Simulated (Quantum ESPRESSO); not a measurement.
# Bands by layer and vacuum level of the (001) face of hcp Mg (10-atom slab), part 2 of 3

Aim: the bands that angle-resolved photoemission would see on the (001) face of hcp Mg (10-atom slab), and the vacuum level.

From the literature, measured:
- Work function, clean Mg(0001) work function: 3.84 eV (clean Mg surface, quoted literature value; literature value quoted for comparison; surface orientation of the measured sample not stated explicitly). Quoted in “O adsorption and incipient oxidation of the Mg(0001) surface”, 2003, arxiv:cond-mat/0307038.
- Relaxation, expansion of first interlayer distance relative to bulk spacing: 1.7 % (clean Mg(0001), quoted literature value; literature value quoted for comparison; temperature not stated). Quoted in “O adsorption and incipient oxidation of the Mg(0001) surface”, 2003, arxiv:cond-mat/0307038.

Quantum ESPRESSO 7.5; DFT, PBEsol, plane waves, ultrasoft GBRV pseudopotentials, scalar-relativistic.

So far: The starting structure; Relaxing the atoms.

**3. Self-consistent run**

The self-consistent run comes first.

The input, scf.in:

```
&control
  calculation = 'scf'
  prefix = 'pes'
  outdir = './tmp'
  pseudo_dir = './pp'
  tprnfor = .true.
/
&system
  ibrav = 0
  nat = 10
  ntyp = 1
  ecutwfc = 40.0
  ecutrho = 200.0
  occupations = 'smearing'
  nbnd = 63
  smearing = 'fd'
  degauss = 0.00367
/
&electrons
  conv_thr = 6e-08
  mixing_beta = 0.3
  electron_maxstep = 120
  mixing_mode = 'local-TF'
/
ATOMIC_SPECIES
Mg 24.3050 mg_pbesol_v1.4.uspp.F.UPF
CELL_PARAMETERS angstrom
 3.208999910 0.000000000 0.000000000
 1.604499960 2.779074150 0.000000000
 0.000000000 0.000000000 37.451371560
ATOMIC_POSITIONS crystal
Mg 0.000000000 0.000000000 0.809679550
Mg 0.666666670 0.666666670 0.740005890
Mg 0.000000000 0.000000000 0.671950050
Mg 0.666666670 0.666666670 0.604363650
Mg 0.000000000 0.000000000 0.534787880
Mg 0.666666670 0.666666670 0.465212120
Mg 0.000000000 0.000000000 0.395636350
Mg 0.666666670 0.666666670 0.328049950
Mg 0.000000000 0.000000000 0.259994110
Mg 0.666666670 0.666666670 0.190320450
K_POINTS automatic
12 12 1 0 0 0
```

Run with:

```bash
$ OMP_NUM_THREADS=1 mpirun -n 4 pw.x -nk 4 -in scf.in > scf.out
```

The log of the run:

```text
[banner, memory and clock lines left out]
Program PWSCF v.7.5 starts

          URL

     Message from routine setup:
     using ibrav=0 with symmetry is DISCOURAGED, use correct ibrav instead

     G-vector sticks info

     bravais-lattice index     =            0
     lattice parameter (alat)  =       6.0641  a.u.
     unit-cell volume          =    2253.8975 (a.u.)^3
     number of atoms/cell      =           10
     number of atomic types    =            1
     number of electrons       =       100.00
     number of Kohn-Sham states=           63
     kinetic-energy cutoff     =      40.0000  Ry
     charge density cutoff     =     200.0000  Ry
     scf convergence threshold =      6.0E-08
     mixing beta               =       0.3000
     number of iterations used =            8  local-TF  mixing
     Exchange-correlation= SLA  PW   PSX  PSC
                           (   1   4  10   8   0   0   0)

     celldm(1)=   6.064131  celldm(2)=   0.000000  celldm(3)=   0.000000
     celldm(4)=   0.000000  celldm(5)=   0.000000  celldm(6)=   0.000000

     crystal axes: (cart. coord. in units of alat)
               a(1) = (   1.000000   0.000000   0.000000 )
               a(2) = (   0.500000   0.866025   0.000000 )
               a(3) = (   0.000000   0.000000  11.670730 )

     reciprocal axes: (cart. coord. in units 2 pi/alat)
               b(1) = (  1.000000 -0.577351  0.000000 )
               b(2) = (  0.000000  1.154701  0.000000 )
               b(3) = (  0.000000  0.000000  0.085684 )

     PseudoPot. # 1 for Mg read from file:
     ./pp/mg_pbesol_v1.4.uspp.F.UPF
     Pseudo is Ultrasoft, Zval = 10.0
     Generated by new atomic code, or converted to UPF format
     Using radial grid of  821 points,  7 beta functions with:
                l(1) =   0
                l(2) =   0
                l(3) =   0
                l(4) =   1
                l(5) =   1
                l(6) =   2
                l(7) =   2
     Q(r) pseudized with  8 coefficients,  rinner =    1.200   1.200   1.200
                                                       1.200   1.200

     atomic species   valence    mass     pseudopotential
     Mg               10.00    24.30500     Mg( 1.00)

     12 Sym. Ops., with inversion, found ( 6 have fractional translation)

   Cartesian axes

     site n.     atom                  positions (alat units)
         1        Mg     tau(   1) = (   0.0000000   0.0000000   9.4495514  )
         2        Mg     tau(   2) = (   1.0000000   0.5773500   8.6364089  )
         3        Mg     tau(   3) = (   0.0000000   0.0000000   7.8421476  )
         4        Mg     tau(   4) = (   1.0000000   0.5773500   7.0533650  )
         5        Mg     tau(   5) = (   0.0000000   0.0000000   6.2413650  )
         6        Mg     tau(   6) = (   1.0000000   0.5773500   5.4293651  )
         7        Mg     tau(   7) = (   0.0000000   0.0000000   4.6173650  )
         8        Mg     tau(   8) = (   1.0000000   0.5773500   3.8285824  )
         9        Mg     tau(   9) = (   0.0000000   0.0000000   3.0343211  )
        10        Mg     tau(  10) = (   1.0000000   0.5773500   2.2211786  )

     number of k points=    19  Fermi-Dirac smearing, width (Ry)=  0.0037
                       cart. coord. in units 2pi/alat
        k(    1) = (   0.0000000   0.0000000   0.0000000), wk =   0.0138889
        k(    2) = (   0.0000000   0.0962251   0.0000000), wk =   0.0833333
        k(    3) = (   0.0000000   0.1924502   0.0000000), wk =   0.0833333
        k(    4) = (   0.0000000   0.2886753   0.0000000), wk =   0.0833333
        k(    5) = (   0.0000000   0.3849004   0.0000000), wk =   0.0833333
        k(    6) = (   0.0000000   0.4811254   0.0000000), wk =   0.0833333
        k(    7) = (   0.0000000  -0.5773505   0.0000000), wk =   0.0416667
        k(    8) = (   0.0833333   0.1443376   0.0000000), wk =   0.0833333
        k(    9) = (   0.0833333   0.2405627   0.0000000), wk =   0.1666667
        k(   10) = (   0.0833333   0.3367878   0.0000000), wk =   0.1666667
        k(   11) = (   0.0833333   0.4330129   0.0000000), wk =   0.1666667
        k(   12) = (   0.0833333  -0.6254631   0.0000000), wk =   0.1666667
        k(   13) = (   0.1666667   0.2886753   0.0000000), wk =   0.0833333
        k(   14) = (   0.1666667   0.3849004   0.0000000), wk =   0.1666667
        k(   15) = (   0.1666667  -0.6735756   0.0000000), wk =   0.1666667
        k(   16) = (   0.1666667  -0.5773505   0.0000000), wk =   0.0833333
        k(   17) = (   0.2500000  -0.7216882   0.0000000), wk =   0.0833333
        k(   18) = (   0.2500000  -0.6254631   0.0000000), wk =   0.1666667
        k(   19) = (   0.3333333  -0.5773505   0.0000000), wk =   0.0277778

     Dense  grid:   107941 G-vectors     FFT dimensions: (  27,  27, 320)

     Smooth grid:    76893 G-vectors     FFT dimensions: (  27,  27, 288)

     Initial potential from superposition of free atoms

     starting charge      96.9977, renormalised to     100.0000

     negative rho (up, down):  5.099E-04 0.000E+00
     Starting wfcs are   50 randomized atomic wfcs +   13 random wfcs

     per-process dynamical memory:   133.6 Mb

     Self-consistent Calculation

     iteration #  1     ecut=    40.00 Ry     beta= 0.30
     Davidson diagonalization with overlap
     ethr =  1.00E-02,  avg # of iterations =  7.9

     negative rho (up, down):  9.393E-04 0.000E+00

     total energy              =   -1251.62572304 Ry
     estimated scf accuracy    <       1.51334070 Ry

     iteration #  2     ecut=    40.00 Ry     beta= 0.30
     Davidson diagonalization with overlap
     ethr =  1.51E-03,  avg # of iterations =  1.0

     negative rho (up, down):  5.085E-03 0.000E+00

     total energy              =   -1251.00994701 Ry
     estimated scf accuracy    <       0.91888944 Ry

     iteration #  3     ecut=    40.00 Ry     beta= 0.30
     Davidson diagonalization with overlap
     ethr =  9.19E-04,  avg # of iterations =  2.0

     negative rho (up, down):  1.387E-02 0.000E+00

     total energy              =   -1251.11800691 Ry
     estimated scf accuracy    <       0.07740512 Ry

     iteration #  4     ecut=    40.00 Ry     beta= 0.30
     Davidson diagonalization with overlap
     ethr =  7.74E-05,  avg # of iterations =  4.4

     negative rho (up, down):  1.929E-02 0.000E+00

     total energy              =   -1251.11829310 Ry
     estimated scf accuracy    <       0.01451971 Ry

     iteration #  5     ecut=    40.00 Ry     beta= 0.30
     Davidson diagonalization with overlap
     ethr =  1.45E-05,  avg # of iterations =  5.4

[...]
Davidson diagonalization with overlap
     ethr =  1.71E-06,  avg # of iterations =  4.5

     negative rho (up, down):  5.486E-03 0.000E+00

     total energy              =   -1251.11846567 Ry
     estimated scf accuracy    <       0.00063615 Ry

     iteration #  8     ecut=    40.00 Ry     beta= 0.30
     Davidson diagonalization with overlap
     ethr =  6.36E-07,  avg # of iterations =  5.4

     negative rho (up, down):  2.371E-03 0.000E+00

     total energy              =   -1251.11858277 Ry
     estimated scf accuracy    <       0.00008587 Ry

     iteration #  9     ecut=    40.00 Ry     beta= 0.30
     Davidson diagonalization with overlap
     ethr =  8.59E-08,  avg # of iterations =  3.8

     negative rho (up, down):  4.240E-04 0.000E+00

     total energy              =   -1251.11849400 Ry
     estimated scf accuracy    <       0.00009083 Ry

     iteration # 10     ecut=    40.00 Ry     beta= 0.30
     Davidson diagonalization with overlap
     ethr =  8.59E-08,  avg # of iterations =  5.1

     negative rho (up, down):  4.747E-05 0.000E+00

     total energy              =   -1251.11852054 Ry
     estimated scf accuracy    <       0.00000441 Ry

     iteration # 11     ecut=    40.00 Ry     beta= 0.30
     Davidson diagonalization with overlap
     ethr =  4.41E-09,  avg # of iterations =  4.2

     negative rho (up, down):  2.350E-05 0.000E+00

     total energy              =   -1251.11851909 Ry
     estimated scf accuracy    <       0.00000277 Ry

     iteration # 12     ecut=    40.00 Ry     beta= 0.30
     Davidson diagonalization with overlap
     ethr =  2.77E-09,  avg # of iterations =  2.0

     negative rho (up, down):  2.733E-05 0.000E+00

     End of self-consistent calculation

          k = 0.0000 0.0000 0.0000 (  9479 PWs)   bands (ev):

   -73.3576 -73.3576 -73.1540 -73.1526 -73.1146 -73.1146 -73.0888 -73.0888
   -73.0743 -73.0743 -40.3391 -40.3391 -40.2928 -40.2928 -40.2928 -40.2927
   -40.1240 -40.1091 -40.1029 -40.1029 -40.1005 -40.1005 -40.0777 -40.0770
   -40.0641 -40.0641 -40.0641 -40.0641 -40.0589 -40.0589 -40.0354 -40.0354
   -40.0354 -40.0354 -40.0332 -40.0332 -40.0227 -40.0227 -40.0226 -40.0226
    -4.3000  -4.1617  -3.8696  -3.5200  -3.0881  -2.5253  -1.9005  -1.1810
    -0.3355   0.5804   1.2611   2.4413   3.4934   4.4780   5.3504   6.1632
     6.2935   7.5629   7.5827   9.2421   9.3148  11.2058  11.2155

          k = 0.0000 0.0962 0.0000 (  9567 PWs)   bands (ev):

   -73.3575 -73.3575 -73.1538 -73.1525 -73.1145 -73.1145 -73.0886 -73.0886
   -73.0741 -73.0741 -40.3389 -40.3389 -40.2943 -40.2943 -40.2931 -40.2931
   -40.1236 -40.1094 -40.1041 -40.1033 -40.1021 -40.1009 -40.0774 -40.0768
   -40.0656 -40.0656 -40.0644 -40.0644 -40.0587 -40.0586 -40.0373 -40.0373
   -40.0358 -40.0358 -40.0329 -40.0329 -40.0241 -40.0241 -40.0230 -40.0230
    -4.1641  -4.0261  -3.7344  -3.3852  -2.9539  -2.3918  -1.7678  -1.0492
    -0.2048   0.7109   1.3862   2.5681   3.6189   4.6026   5.4765   6.2890
     6.4223   7.6825   7.7044   9.3495   9.4223  11.1493  11.1743

          k = 0.0000 0.1925 0.0000 (  9581 PWs)   bands (ev):

   -73.3572 -73.3572 -73.1535 -73.1522 -73.1142 -73.1142 -73.0883 -73.0883
   -73.0738 -73.0738 -40.3384 -40.3384 -40.2984 -40.2984 -40.2942 -40.2942
[...]
6.8021   8.0112   8.0450   8.6610   8.7826   9.0227   9.2580

          k = 0.0000 0.2887 0.0000 (  9613 PWs)   bands (ev):

[...]
6.5259   6.7541   7.0205   7.0976   7.4503   7.5953   7.8543

          k = 0.0000 0.3849 0.0000 (  9628 PWs)   bands (ev):

[...]
5.1998   5.6638   5.7328   6.2943   6.5333   7.0784   7.4939

          k = 0.0000 0.4811 0.0000 (  9652 PWs)   bands (ev):

[...]
4.3730   4.4870   5.1257   5.6738   5.9231   6.7281   6.8694

          k = 0.0000-0.5774 0.0000 (  9648 PWs)   bands (ev):

[...]
4.2958   4.3616   5.1690   5.3032   5.6724   5.9225   7.0089

          k = 0.0833 0.1443 0.0000 (  9576 PWs)   bands (ev):

[...]
6.6775   7.9129   7.9405   9.5276   9.5919   9.8419   9.9405

          k = 0.0833 0.2406 0.0000 (  9599 PWs)   bands (ev):

[...]
7.1586   7.5547   7.6777   7.9472   8.1505   8.1874   8.4348

          k = 0.0833 0.3368 0.0000 (  9593 PWs)   bands (ev):

[...]
5.8549   6.2517   6.3606   6.7836   7.0347   7.4308   7.8490

          k = 0.0833 0.4330 0.0000 (  9628 PWs)   bands (ev):

[...]
4.8593   5.1910   5.4341   6.0849   6.1690   6.8433   7.0918

          k = 0.0833-0.6255 0.0000 (  9632 PWs)   bands (ev):

[...]
4.3717   4.6264   5.0701   5.2587   6.0179   6.3230   6.6701

          k = 0.1667 0.2887 0.0000 (  9600 PWs)   bands (ev):

[...]
6.6154   6.8693   6.9159   7.0895   7.1426   7.2160   7.4236

          k = 0.1667 0.3849 0.0000 (  9629 PWs)   bands (ev):

[...]
5.5310   5.6498   5.9825   6.1547   6.2074   6.3079   6.5428

          k = 0.1667-0.6736 0.0000 (  9659 PWs)   bands (ev):

[...]
4.7175   4.8187   5.3306   5.3810   5.5302   6.1038   6.3192

          k = 0.1667-0.5774 0.0000 (  9678 PWs)   bands (ev):

[...]
4.5491   4.6695   4.9934   5.5320   5.6692   5.8943   6.1183

          k = 0.2500-0.7217 0.0000 (  9684 PWs)   bands (ev):

[...]
4.5788   4.6396   4.7528   4.8997   4.9923   5.8097   5.9363

          k = 0.2500-0.6255 0.0000 (  9698 PWs)   bands (ev):

[...]
2.4700   2.5653   3.1650   3.3340   3.4906   3.5612   3.6172   3.7990
     4.1385   4.2104   4.6323   4.9235   5.0432   5.2968   5.4930

          k = 0.3333-0.5774 0.0000 (  9708 PWs)   bands (ev):

   -73.3557 -73.3557 -73.1513 -73.1513 -73.1126 -73.1126 -73.0867 -73.0867
   -73.0723 -73.0723 -40.3360 -40.3360 -40.3086 -40.3086 -40.3085 -40.3085
   -40.1205 -40.1205 -40.1200 -40.1155 -40.1101 -40.1101 -40.0802 -40.0802
   -40.0801 -40.0801 -40.0737 -40.0737 -40.0543 -40.0543 -40.0528 -40.0528
   -40.0518 -40.0518 -40.0381 -40.0381 -40.0364 -40.0364 -40.0336 -40.0336
     1.9668   1.9814   1.9814   2.0929   2.0970   2.0970   2.3414   2.3414
     2.3611   2.5906   2.5906   2.6802   2.9381   2.9381   3.0750   3.5970
     4.1738   4.2408   4.2408   4.6827   4.6827   4.8420   5.2964

     the Fermi energy is     2.5353 ev

!    total energy              =   -1251.11851972 Ry
     estimated scf accuracy    <       0.00000005 Ry
     smearing contrib. (-TS)   =      -0.00280611 Ry
     internal energy E=F+TS    =   -1251.11571360 Ry

     The total energy is F=E-TS. E is the sum of the following terms:
     one-electron contribution =   -5663.40575330 Ry
     hartree contribution      =    2797.82402672 Ry
     xc contribution           =    -165.80015388 Ry
     ewald contribution        =    1780.26616686 Ry

     convergence has been achieved in  12 iterations

     Forces acting on atoms (cartesian axes, Ry/au):

     atom    1 type  1   force =     0.00000000    0.00000000   -0.00081368
     atom    2 type  1   force =     0.00000000    0.00000000    0.00060901
     atom    3 type  1   force =     0.00000000    0.00000000    0.00089093
     atom    4 type  1   force =     0.00000000    0.00000000   -0.00441300
     atom    5 type  1   force =     0.00000000    0.00000000    0.00026421
     atom    6 type  1   force =     0.00000000    0.00000000   -0.00026421
     atom    7 type  1   force =     0.00000000    0.00000000    0.00441300
     atom    8 type  1   force =     0.00000000    0.00000000   -0.00089093
     atom    9 type  1   force =     0.00000000    0.00000000   -0.00060901
     atom   10 type  1   force =     0.00000000    0.00000000    0.00081368

     Total force =     0.006538     Total SCF correction =     0.000511

     XML data file, charge density, pseudopotentials, collected wavefunctions

                                        0.00s GPU  (     356 calls)
```

It took 2.1 min on 4 MPI ranks of Arm Neoverse V1, shared host; 8.5 min of CPU time.

Numbers from this step:

```yaml
fermi_energy: 2.535 eV
```

**4. Planar potential and vacuum level**

pp.x writes the bare plus Hartree potential and average.x takes its planar mean, whose flat part in the vacuum is the vacuum level.

The input, pp.in:

```
&inputpp
  prefix = 'pes'
  outdir = './tmp'
  filplot = 'v.dat'
  plot_num = 11
/
```

The input, average.in:

```
1
v.dat
1.0
400
3
3.779
```

Run with:

```bash
$ OMP_NUM_THREADS=1 pp.x -in pp.in > pp.out
$ OMP_NUM_THREADS=1 average.x < average.in > average.out
```

The log of the run:

```text
[banner, memory and clock lines left out]
Program POST-PROC v.7.5 starts

          URL

     ./tmp/pes.save/

     IMPORTANT: XC functional enforced from input :
     Exchange-correlation= PBESOL
                           (   1   4  10   8   0   0   0)
     Any further DFT definition will be discarded
     Please, verify this is what you really want

     G-vector sticks info

     negative rho (up, down):  2.733E-05 0.000E+00

     Calling punch_plot, plot_num =  11
     Writing data to file  v.dat
     Message from routine chdens:
     namelist plot not found or invalid, exiting
```

Run time: 2 s. Hardware: 1 MPI rank.

This step gave:

| Item | Value |
| --- | --- |
| work function, upper face | 3.752 eV |
| work function, lower face | 3.752 eV |

The planar mean, electrostatic potential oscillates, so the rows of the table below give means over windows of 2.57 Å about each position, cut where the curve ends. Its maxima inside the range that stand out by 2 % of the span (Å: eV): 8.4: 1.04, 11.0: 0.886, 13.6: 0.822, 16.1: 1.07, 18.7: 1.06, 21.3: 1.07, 23.9: 0.822, 26.4: 0.886, 29.0: 1.04. Its minima: 7.1: -11.0, 9.7: -10.9, 12.3: -10.9, 14.8: -10.9, 17.4: -10.9, 20.0: -10.9, 22.7: -10.9, 25.2: -10.9, 27.7: -10.9, 30.3: -11.0.

From the Fermi level. Planar mean, electrostatic potential against z; means over each step:

```
z (Å)  planar mean, electrostatic potential (eV)
 1.28                                       3.75
 3.85                                       3.68
 6.42                                      -2.93
 8.99                                      -3.70
11.56                                      -3.84
14.13                                      -3.90
16.70                                      -3.74
19.27                                      -3.73
21.84                                      -3.72
24.41                                      -3.89
26.98                                      -3.83
29.55                                      -3.73
32.12                                       2.07
34.69                                       3.75
37.26                                       3.75
```

(Part 2 of 3 ends here.)

[Logs are printed without paths, hosts, clocks, repeated set-up lines and the standing remarks that a program may print on its own settings, such as how far it seeks lower states.]

[Hosts, paths, dates, database ids (printed as entryN), source tags and the programs' standing remarks are cut or masked in the printed files.]

[Maps of the electrostatic potential energy from the unnamed code leave out the sawtooth potential of an applied field or a dipole correction, so their vacuum need not be flat; work functions include it.]
